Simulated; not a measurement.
# The substitutional impurity S_F in K2TiF6 (P-3m1) at charge −1

How does the lattice of K2TiF6 (P-3m1) respond to S_F at charge −1, and which states lie at the filling edge? The model is a cell of 54 host atoms with 1 F taken out and 1 S put in.

Method: plane-wave PAW DFT, PBEsol; relaxation and single points of a defect supercell at fixed charge in a uniform background.

## 1. Set-up

The cell holds 54 atoms: 12 K, 6 Ti, 35 F and 1 S. Cell: a = 9.892 Å, b = 9.892 Å, c = 9.271 Å, α = 90.0°, β = 90.0°, γ = 120.0°. It derives from K2TiF6 (space group P-3m1). Nearest the centre at fractional (0.667, 0.490, 0.387): S15 at 0.00 Å, Ti36 at 1.87 Å, F48 at 2.60 Å, F50 at 2.60 Å, F17 at 2.69 Å, F12 at 2.69 Å, K6 at 2.81 Å, K1 at 2.88 Å. The cell carries charge −1.

Structure file:

```xyz
54
Lattice="8.5671 4.9462 0.0000 -8.5671 4.9462 0.0000 0.0000 0.0000 9.2708" Properties=species:S:1:pos:R:3 pbc="T T T"
K    -5.7114    3.2975    3.2439
K     0.0000    3.2975    3.2439
K     5.7114    3.2975    3.2439
K    -2.8557    1.6487    1.3915
K     2.8557    1.6487    1.3915
K     0.0000    6.5950    1.3915
Ti    0.0000    0.0000    0.0000
Ti   -2.8557    4.9462    0.0000
Ti    2.8557    4.9462    0.0000
F     1.3456    0.7769    3.5904
F    -1.5101    5.7231    3.5904
F     4.2013    5.7231    3.5904
F    -1.3456    0.7769    3.5904
F    -4.2013    5.7231    3.5904
S     1.5101    5.7231    3.5904
F    -2.8557    3.3924    3.5904
F     2.8557    3.3924    3.5904
F     0.0000    8.3386    3.5904
F     0.0000    1.5538    1.0450
F    -2.8557    6.5000    1.0450
F     2.8557    6.5000    1.0450
F    -4.2013    4.1693    1.0450
F     1.5101    4.1693    1.0450
F     7.2215    4.1693    1.0450
F    -7.2215    4.1693    1.0450
F    -1.5101    4.1693    1.0450
F     4.2013    4.1693    1.0450
K    -5.7114    3.2975    7.8793
K     0.0000    3.2975    7.8793
K     5.7114    3.2975    7.8793
K    -2.8557    1.6487    6.0269
K     2.8557    1.6487    6.0269
K     0.0000    6.5950    6.0269
Ti    0.0000    0.0000    4.6354
Ti   -2.8557    4.9462    4.6354
Ti    2.8557    4.9462    4.6354
F     1.3456    0.7769    8.2258
F    -1.5101    5.7231    8.2258
F     4.2013    5.7231    8.2258
F    -1.3456    0.7769    8.2258
F    -4.2013    5.7231    8.2258
F     1.5101    5.7231    8.2258
F    -2.8557    3.3924    8.2258
F     2.8557    3.3924    8.2258
F     0.0000    8.3386    8.2258
F     0.0000    1.5538    5.6804
F    -2.8557    6.5000    5.6804
F     2.8557    6.5000    5.6804
F    -4.2013    4.1693    5.6804
F     1.5101    4.1693    5.6804
F     7.2215    4.1693    5.6804
F    -7.2215    4.1693    5.6804
F    -1.5101    4.1693    5.6804
F     4.2013    4.1693    5.6804
```

Known beforehand: the electronic dielectric constant, (2.35, 2.35, 2.30), and the static one, (9.46, 9.46, 10.69), computed on the host (DFPT, PBEsol).

The cell's shortest repeat is 9.3 Å.

## 2. Relaxation, PBEsol

The atoms start from small random displacements, which break the site symmetry. Forces are taken at the zone centre alone. The cell holds 1 electron more than the neutral one, with a uniform background that keeps it neutral on the whole.

qm1.relax/input.yaml

```yaml
crystal:
  lattice:
    - [8.56710112, 4.94621814, 0.0]
    - [-8.56710112, 4.94621814, 0.0]
    - [0.0, 0.0, 4.63539753]
  atoms:
    - { symbol: K, position: [0.0, 0.66666667, 0.69981209] }
    - { symbol: K, position: [0.33333333, 0.33333333, 0.69981209] }
    - { symbol: K, position: [0.66666667, 0.0, 0.69981209] }
    - { symbol: K, position: [0.0, 0.33333333, 0.30018791] }
    - { symbol: K, position: [0.33333333, 0.0, 0.30018791] }
    - { symbol: K, position: [0.66666667, 0.66666667, 0.30018791] }
    - { symbol: Ti, position: [0.0, 0.0, 0.0] }
    - { symbol: Ti, position: [0.33333333, 0.66666667, 0.0] }
    - { symbol: Ti, position: [0.66666667, 0.33333333, 0.0] }
    - { symbol: F, position: [0.15707124, 0.0, 0.77455412] }
    - { symbol: F, position: [0.49040457, 0.66666667, 0.77455412] }
    - { symbol: F, position: [0.8237379, 0.33333333, 0.77455412] }
    - { symbol: F, position: [0.0, 0.15707124, 0.77455412] }
    - { symbol: F, position: [0.33333333, 0.8237379, 0.77455412] }
    - { symbol: F, position: [0.66666667, 0.49040457, 0.77455412] }
    - { symbol: F, position: [0.1762621, 0.50959543, 0.77455412] }
    - { symbol: F, position: [0.50959543, 0.1762621, 0.77455412] }
    - { symbol: F, position: [0.84292876, 0.84292876, 0.77455412] }
    - { symbol: F, position: [0.15707124, 0.15707124, 0.22544588] }
    - { symbol: F, position: [0.49040457, 0.8237379, 0.22544588] }
    - { symbol: F, position: [0.8237379, 0.49040457, 0.22544588] }
    - { symbol: F, position: [0.1762621, 0.66666667, 0.22544588] }
    - { symbol: F, position: [0.50959543, 0.33333333, 0.22544588] }
    - { symbol: F, position: [0.84292876, 0.0, 0.22544588] }
    - { symbol: F, position: [0.0, 0.84292876, 0.22544588] }
    - { symbol: F, position: [0.33333333, 0.50959543, 0.22544588] }
    - { symbol: F, position: [0.66666667, 0.1762621, 0.22544588] }
  supercell: [1, 1, 2]
  defects: [{ substitution: { at: 14, symbol: S } }]
total_charge: -1
basis:
  ecutwfc: 420
  xc_grid: 2
hamiltonian:
  xc: pbesol
kpoints:
  mp_grid: { grid: [1, 1, 1] }
scf:
  occupations: { method: fixed }
  max_iter: 80
output:
  forces: true
  charged_corrections: { epsilon: [2.35, 2.35, 2.3], static_epsilon: [9.46, 9.46, 10.69] }
relax:
  f_tol: 0.02
  max_steps: 80
  random_displacement: { seed: 6656 }
checkpoint:
  write: "../qm1.relax.run"
  compress: false
  write_wavefunctions: true
  write_every: 100000
```

The run is started by

```console
> dft run input.yaml --threads 4 --pin off --max-ram 6594MiB --backend cpu --events-out ev --progress --plain --runs-dir out
```

Numbers of over 12 decimals in the logs are rounded to 6 here.

The program printed:

```text
[... repeated set-up lines and file paths are left out, and long positions are rounded to six places ...]
Engine: dft, aarch64-unknown-linux-gnu
Pseudopotentials: kind: paw
Pseudopotential: K, paw, valence charge 9, recommended cutoff 420 eV (normal), K.paw
Pseudopotential: Ti, paw, valence charge 12, recommended cutoff 420 eV (normal), Ti.paw
Pseudopotential: F, paw, valence charge 7, recommended cutoff 420 eV (normal), F.paw
Pseudopotential: S, paw, valence charge 6, recommended cutoff 420 eV (normal), S.paw
Functional definition: PBEsol
  exchange = pbesol_x
  correlation = pbesol_c
Crystal: 54 atoms, lattice volume = 785.695 Å³
Basis set: ecut = 420 eV, 15427 PW (Γ), exchange–correlation on 144×144×128 points (8 copies of the dense FFT grid, shifted against one another)
Bands: 270, of which v1, the nominal top of the filled ones, is band 216 counted from 1 (215 counted from 0)
Symmetry: 1 space group operations
k-points: 1
Non-local potential: K, projectors of the file, l = 0: 3, l = 1: 2, l = 2: 2
Non-local potential: Ti, projectors of the file, l = 0: 3, l = 1: 2, l = 2: 3, l = 3: 1
Non-local potential: F, projectors of the file, l = 0: 2, l = 1: 2, l = 2: 1
Non-local potential: S, projectors of the file, l = 0: 2, l = 1: 2, l = 2: 2
PAW form: soft (Blöchl's): semilocal exchange-correlation on the pseudo side does not see the compensation charge
PAW frozen core: K, regenerated for the run's functional, and the local potential with it (the file was generated under x = pbe(κ = 0.804, μ = 0.219515), c = pbe(β = 0.066725))
PAW frozen core: Ti, regenerated for the run's functional, and the local potential with it (the file was generated under x = pbe(κ = 0.804, μ = 0.219515), c = pbe(β = 0.066725))
PAW frozen core: F, regenerated for the run's functional, and the local potential with it (the file was generated under x = pbe(κ = 0.804, μ = 0.219515), c = pbe(β = 0.066725))
PAW frozen core: S, regenerated for the run's functional, and the local potential with it (the file was generated under x = pbe(κ = 0.804, μ = 0.219515), c = pbe(β = 0.066725))
PAW one-centre angular grid: K, 110 points (default); XC on 64 Gauss nodes
PAW one-centre angular grid: Ti, 590 points (default); XC on 64 Gauss nodes
PAW one-centre angular grid: F, 110 points (default); XC on 64 Gauss nodes
PAW one-centre angular grid: S, 110 points (default); XC on 64 Gauss nodes
Initial density: superposition of atomic densities (neutral atoms scaled as one to the charged cell's electrons: chi_scale 0, normalization atom), corrected by the library's trained network
Initial wavefunctions: pseudopotential atomic-orbital guess
Functional: x = pbesol(κ = 0.804, μ = 0.123457), c = pbesol(β = 0.046)
SCF iter   1: F=—  HF=-62001.211027 eV  |F-HF|=—  |Δ(HF+E_count)|=         —  Δρ=1.85e-2  dr2=2.15e0  ethr=1.77e-3  ⟨swp⟩=4.0  Hψ=881  notcnv=0  defer=48
preconditioner: auto → Resta (q_TF=auto, 2.469 Å⁻¹)  ε∞=3.9  [insulator: Δε(μ)=2.534 eV  Ē_g=14.636 eV  n_scr=198 (ndim 8)  ℏωp=25.1 eV  f_vac=0.079  ε∞_Penn≈3.9]
SCF iter   2: F=—  HF=-62000.619004 eV  |F-HF|=—  |Δ(HF+E_count)|=   5.92e-1  Δρ=5.40e-3  dr2=3.80e-1  ethr=4.98e-4  ⟨swp⟩=2.0  Hψ=403  notcnv=0  defer=48
SCF iter   3: F=—  HF=-62000.541895 eV  |F-HF|=—  |Δ(HF+E_count)|=   7.71e-2  Δρ=2.39e-3  dr2=1.11e-1  ethr=8.79e-5  ⟨swp⟩=3.0  Hψ=505  notcnv=0  defer=52
SCF iter   4: F=—  HF=-62000.512909 eV  |F-HF|=—  |Δ(HF+E_count)|=   2.90e-2  Δρ=1.18e-3  dr2=3.22e-2  ethr=2.56e-5  ⟨swp⟩=2.0  Hψ=334  notcnv=0  defer=51
SCF iter   5: F=—  HF=-62000.502059 eV  |F-HF|=—  |Δ(HF+E_count)|=   1.09e-2  Δρ=6.50e-4  dr2=5.30e-3  ethr=7.45e-6  ⟨swp⟩=2.0  Hψ=439  notcnv=0  defer=52
SCF iter   6: F=—  HF=-62000.501117 eV  |F-HF|=—  |Δ(HF+E_count)|=   9.41e-4  Δρ=2.82e-4  dr2=8.25e-4  ethr=1.23e-6  ⟨swp⟩=2.0  Hψ=375  notcnv=0  defer=52
SCF iter   7: F=—  HF=-62000.501071 eV  |F-HF|=—  |Δ(HF+E_count)|=   4.68e-5  Δρ=1.67e-4  dr2=2.22e-4  ethr=1.91e-7  ⟨swp⟩=2.0  Hψ=436  notcnv=0  defer=49
SCF iter   8: F=—  HF=-62000.501049 eV  |F-HF|=—  |Δ(HF+E_count)|=   2.19e-5  Δρ=5.59e-5  dr2=2.67e-5  ethr=5.13e-8  ⟨swp⟩=2.0  Hψ=420  notcnv=0  defer=52
SCF iter   9: F=-62000.501053 eV  HF=-62000.501055 eV  |F-HF|=1.71e-6  |Δ(HF+E_count)|=   6.19e-6  Δρ=2.19e-5  dr2=4.43e-6  ethr=2.31e-9  ⟨swp⟩=4.0  Hψ=810  notcnv=0
SCF 1 converged in 9 iterations: F = -62000.501053 eV  dr2 = 4.43e-6
  greatest PAW one-centre occupation: 0.999 electrons in one spin orbital (limit 2), on the Ti atom at site 34 (counted from 0), in its partial waves of l = 0
relax step   1: F+E_penalty+E_count = -62000.50105311 eV  Δ(F+E_penalty+E_count) = +0.000e0 eV  max|allowed force component| = 9.504e0 eV/Å  Δτ_max = 0.0000 Å  (9 SCF iters, dr2 threshold 1.00e-5 eV, accepted)
[... the SCF cycles and remarks between the steps are left out from here to the last step ...]
relax step   2: F+E_penalty+E_count = -62003.24679827 eV  Δ(F+E_penalty+E_count) = -2.746e0 eV  max|allowed force component| = 1.778e0 eV/Å  Δτ_max = 0.1927 Å  (7 SCF iters, dr2 threshold 1.00e-4 eV, accepted)
relax step   3: F+E_penalty+E_count = -62004.08669346 eV  Δ(F+E_penalty+E_count) = -8.399e-1 eV  max|allowed force component| = 6.860e-1 eV/Å  Δτ_max = 0.1955 Å  (8 SCF iters, dr2 threshold 1.00e-4 eV, accepted)
relax step   4: F+E_penalty+E_count = -62004.30521977 eV  Δ(F+E_penalty+E_count) = -2.185e-1 eV  max|allowed force component| = 2.461e-1 eV/Å  Δτ_max = 0.1176 Å  (8 SCF iters, dr2 threshold 2.94e-5 eV, accepted)
relax step   5: F+E_penalty+E_count = -62004.36331158 eV  Δ(F+E_penalty+E_count) = -5.809e-2 eV  max|allowed force component| = 2.640e-1 eV/Å  Δτ_max = 0.2000 Å  (9 SCF iters, dr2 threshold 7.80e-6 eV, accepted)
relax step   6: F+E_penalty+E_count = -62004.38161265 eV  Δ(F+E_penalty+E_count) = -1.830e-2 eV  max|allowed force component| = 4.355e-2 eV/Å  Δτ_max = 0.0942 Å  (8 SCF iters, dr2 threshold 8.97e-6 eV, accepted)
SCF iter   1: F=—  HF=-62004.397968 eV  |F-HF|=—  |Δ(HF+E_count)|=         —  Δρ=2.05e-3  dr2=4.11e-2  ethr=1.10e-4  ⟨swp⟩=4.0  Hψ=469  notcnv=0  defer=48
SCF iter   2: F=—  HF=-62004.386998 eV  |F-HF|=—  |Δ(HF+E_count)|=   1.10e-2  Δρ=9.29e-4  dr2=8.17e-3  ethr=9.51e-6  ⟨swp⟩=2.0  Hψ=324  notcnv=0  defer=48
SCF iter   3: F=—  HF=-62004.385045 eV  |F-HF|=—  |Δ(HF+E_count)|=   1.95e-3  Δρ=5.97e-4  dr2=4.37e-3  ethr=1.89e-6  ⟨swp⟩=2.0  Hψ=442  notcnv=0  defer=46
SCF iter   4: F=—  HF=-62004.384363 eV  |F-HF|=—  |Δ(HF+E_count)|=   6.83e-4  Δρ=2.14e-4  dr2=4.92e-4  ethr=1.01e-6  ⟨swp⟩=2.0  Hψ=442  notcnv=0  defer=40
SCF iter   5: F=—  HF=-62004.384303 eV  |F-HF|=—  |Δ(HF+E_count)|=   5.94e-5  Δρ=1.17e-4  dr2=1.22e-4  ethr=1.14e-7  ⟨swp⟩=2.0  Hψ=442  notcnv=0  defer=39
SCF iter   6: F=—  HF=-62004.384292 eV  |F-HF|=—  |Δ(HF+E_count)|=   1.12e-5  Δρ=3.49e-5  dr2=1.04e-5  ethr=2.83e-8  ⟨swp⟩=2.0  Hψ=399  notcnv=0  defer=39
SCF iter   7: F=—  HF=-62004.384780 eV  |F-HF|=—  |Δ(HF+E_count)|=   4.88e-4  Δρ=2.73e-5  dr2=5.08e-6  ethr=2.40e-9  ⟨swp⟩=2.0  Hψ=416  notcnv=0  defer=39
SCF iter   8: F=—  HF=-62004.384779 eV  |F-HF|=—  |Δ(HF+E_count)|=   5.25e-7  Δρ=7.07e-6  dr2=3.89e-7  ethr=1.18e-9  ⟨swp⟩=2.0  Hψ=399  notcnv=0  defer=39
SCF iter   9: F=-62004.384779 eV  HF=-62004.384779 eV  |F-HF|=4.04e-8  |Δ(HF+E_count)|=   1.25e-7  Δρ=3.58e-6  dr2=9.08e-8  ethr=2.31e-11  ⟨swp⟩=4.0  Hψ=808  notcnv=0
SCF 7 converged in 9 iterations: F = -62004.384779 eV  dr2 = 9.08e-8
relax step   7: F+E_penalty+E_count = -62004.38477919 eV  Δ(F+E_penalty+E_count) = -3.167e-3 eV  max|allowed force component| = 1.410e-2 eV/Å  Δτ_max = 0.0232 Å  (9 SCF iters, accepted)
NSCF: frozen V_eff on 1 k-points
the band table was solved once a step of the walk had ended and its energy, with any forces and stress, was formed, with the checks that follow a solve (1125 applications of the Hamiltonian). They found nothing against the state; [...]
SCF converged after 9 iterations
Free energy (F): -62004.384779 eV
Harris-Foulkes:  -62004.384779 eV  (|F-HF|=4.04e-8)
Internal energy: -62004.384779 eV  (E = F + TS)
E sigma→0 (E₀):  -62004.384779 eV
Fermi energy:    4.896521 eV
--- Per-component energies (eV) ---
  E_band       = -3908.378833
  E_kinetic    = 12017.041903
  E_local      = -35965.276992  (includes V_loc(G=0)·N_el)
  E_nonlocal   = 2790.549056
  E_hartree    = 13628.161683
  E_xc         = -5050.627248
  E_vxc        = -6356.246582  (∫ρ·V_xc dr)
  E_paw        = -22617.708028  (= ΣΔE_a)
  E_vpaw       = -3650.830509  (= ΣTr[D̂ρ^β])
  E_aug_tail   = 0.071109  (compensation charges beyond the density's cutoff)
  E_ewald      = -26810.274633
  E_core_change = 3.678369  (= ΣΔE_core)
  E_smearing   = -0.000000  (= −TS)
  E_closure    = 0.000000  (closes the sum)
  E_deformation_potential = -13.391917  (in the stress; not in F)
  Σ components = -62004.384779   (vs F -62004.384779, Δ=0.00e0)
--- Forces (eV/Å), atoms counted from 1 ---
  atom   1  K     -0.00101651    -0.00695290    -0.00157425
  atom   2  K      0.00584575     0.00481132    -0.00062517
  [... 3 atoms left out ...]
  atom   6  K      0.00463434    -0.00241278     0.00208062
  [... 5 atoms left out ...]
  atom  12  F      0.01256986     0.00737357     0.00112755
  [... 2 atoms left out ...]
  atom  15  S      0.01374916    -0.00678238     0.00020300
  [... 1 atom left out ...]
  atom  17  F     -0.00084230    -0.01324527    -0.00001498
  [... 3 atoms left out ...]
  atom  21  F      0.00074446     0.00325210    -0.00411324
  [... 14 atoms left out ...]
  atom  36  Ti    -0.01383452     0.00720669    -0.00243089
  [... 11 atoms left out ...]
  atom  48  F      0.00058936     0.00501831     0.00724594
  [... 1 atom left out ...]
  atom  50  F     -0.00630577    -0.00370852     0.01080699
  [... 4 atoms left out ...]
  max |Σ_I F_I| component: 1.32e-5 eV/Å
--- Charged-cell corrections in eV (Makov–Payne, q = -1.000 e, ε = [9.460, 9.460, 10.690]) ---
  F (periodic)     = -62004.384779  (uncorrected; the corrections below are reported, never added to it)
  E_corr1          = +0.226330  (monopole, q²α_M/2ε̄L, of the cell on which ε is isotropic)
  F Makov-Payne    = -62004.158449  (F + E_corr1; no measured alignment; for a localised charge, not one spread in a band: unchecked)
  no potential alignment in this run, which stands beside a crystal: run the host's input off dft write-host-input, and read the two finished runs by dft place-levels (neither reads a slab, a wire or a sheet, whose cell leaves a vacuum)
--- Band table (eV) ---
  k-point 0: bands = ["-53.3442", "-53.3435", "-53.1445", "-53.1396", [... 262 left out ...] "13.1023", "13.1597", "13.2761", "13.2875"]
--- Relaxed structure (7 steps of the walk, 7 accepted, 0 SCFs on fresh bases) ---
  F+E_penalty+E_count = -62004.38477919 eV   max|allowed force component| = 1.410e-2 eV/Å
  atoms:
    - { symbol: K, position: [0.009036, 0.669555, 0.347040] }
    - { symbol: K, position: [0.324329, 0.327353, 0.346860] }
    [... 3 atoms left out ...]
    - { symbol: K, position: [0.666872, 0.689892, 0.125406] }
    [... 5 atoms left out ...]
    - { symbol: F, position: [0.828663, 0.327310, 0.402117] }
    [... 2 atoms left out ...]
    - { symbol: S, position: [0.666594, 0.521383, 0.384579] }
    [... 1 atom left out ...]
    - { symbol: F, position: [0.505432, 0.165225, 0.402216] }
    [... 3 atoms left out ...]
    - { symbol: F, position: [0.832261, 0.489624, 0.108664] }
    [... 14 atoms left out ...]
    - { symbol: Ti, position: [0.666898, 0.335562, 0.510777] }
    [... 11 atoms left out ...]
    - { symbol: F, position: [0.826299, 0.473020, 0.640129] }
    [... 1 atom left out ...]
    - { symbol: F, position: [0.507383, 0.313193, 0.640128] }
    [... 4 atoms left out ...]
```

The job ended after 32 s (4 threads of Arm Neoverse V2, shared host; peak memory 1 GiB; 2 min of CPU time).

Relaxation path:

```tsv
step	energy less that of the first step (eV)	largest force component (eV/Å)
1	0.0000	9.5038
2	-2.7457	1.7782
3	-3.5856	0.6860
4	-3.8042	0.2461
5	-3.8623	0.2640
6	-3.8806	0.0436
7	-3.8837	0.0141
```

The atoms that moved most (Å, from the sites as typed, ahead of the random displacement, the mean shift of all atoms taken out):

```tsv
atom	dx	dy	dz	length
F50	0.161	-0.117	0.256	0.325
F48	0.179	-0.080	0.256	0.322
K6	-0.189	0.109	-0.227	0.315
F11	-0.242	0.088	-0.162	0.304
F18	-0.191	0.165	-0.162	0.300
S15	-0.258	0.146	-0.023	0.298
K3	-0.099	0.060	0.189	0.221
F54	0.171	-0.095	0.055	0.204
```

The largest force component ends at 0.0141 eV/Å, within the tolerance of 0.02 eV/Å. The energy fell by 3.88 eV, counted from the randomly displaced start.

Neighbours of S15 at the end:

```tsv
atom	distance (Å)
Ti36	2.180
K6	2.924
K2	2.962
K1	2.963
K33	2.984
F18	3.007
F11	3.007
F50	3.015
F48	3.016
F12	3.060
F17	3.060
```

(Continued in part 2 of 2.)

[Logs are printed without paths, hosts, clocks, repeated set-up lines and the standing remarks that a program may print on its own settings, such as how far it seeks lower states.]

[Hosts, paths, dates, database ids (printed as entryN), source tags and the programs' standing remarks are cut or masked in the printed files.]

[A defect's name tells the site on which it was built; relaxed atoms can leave that site.]

[For some hosts the program warned that the k-mesh of the response run may be too coarse for force constants and the static dielectric constant; such warnings are not shown here.]
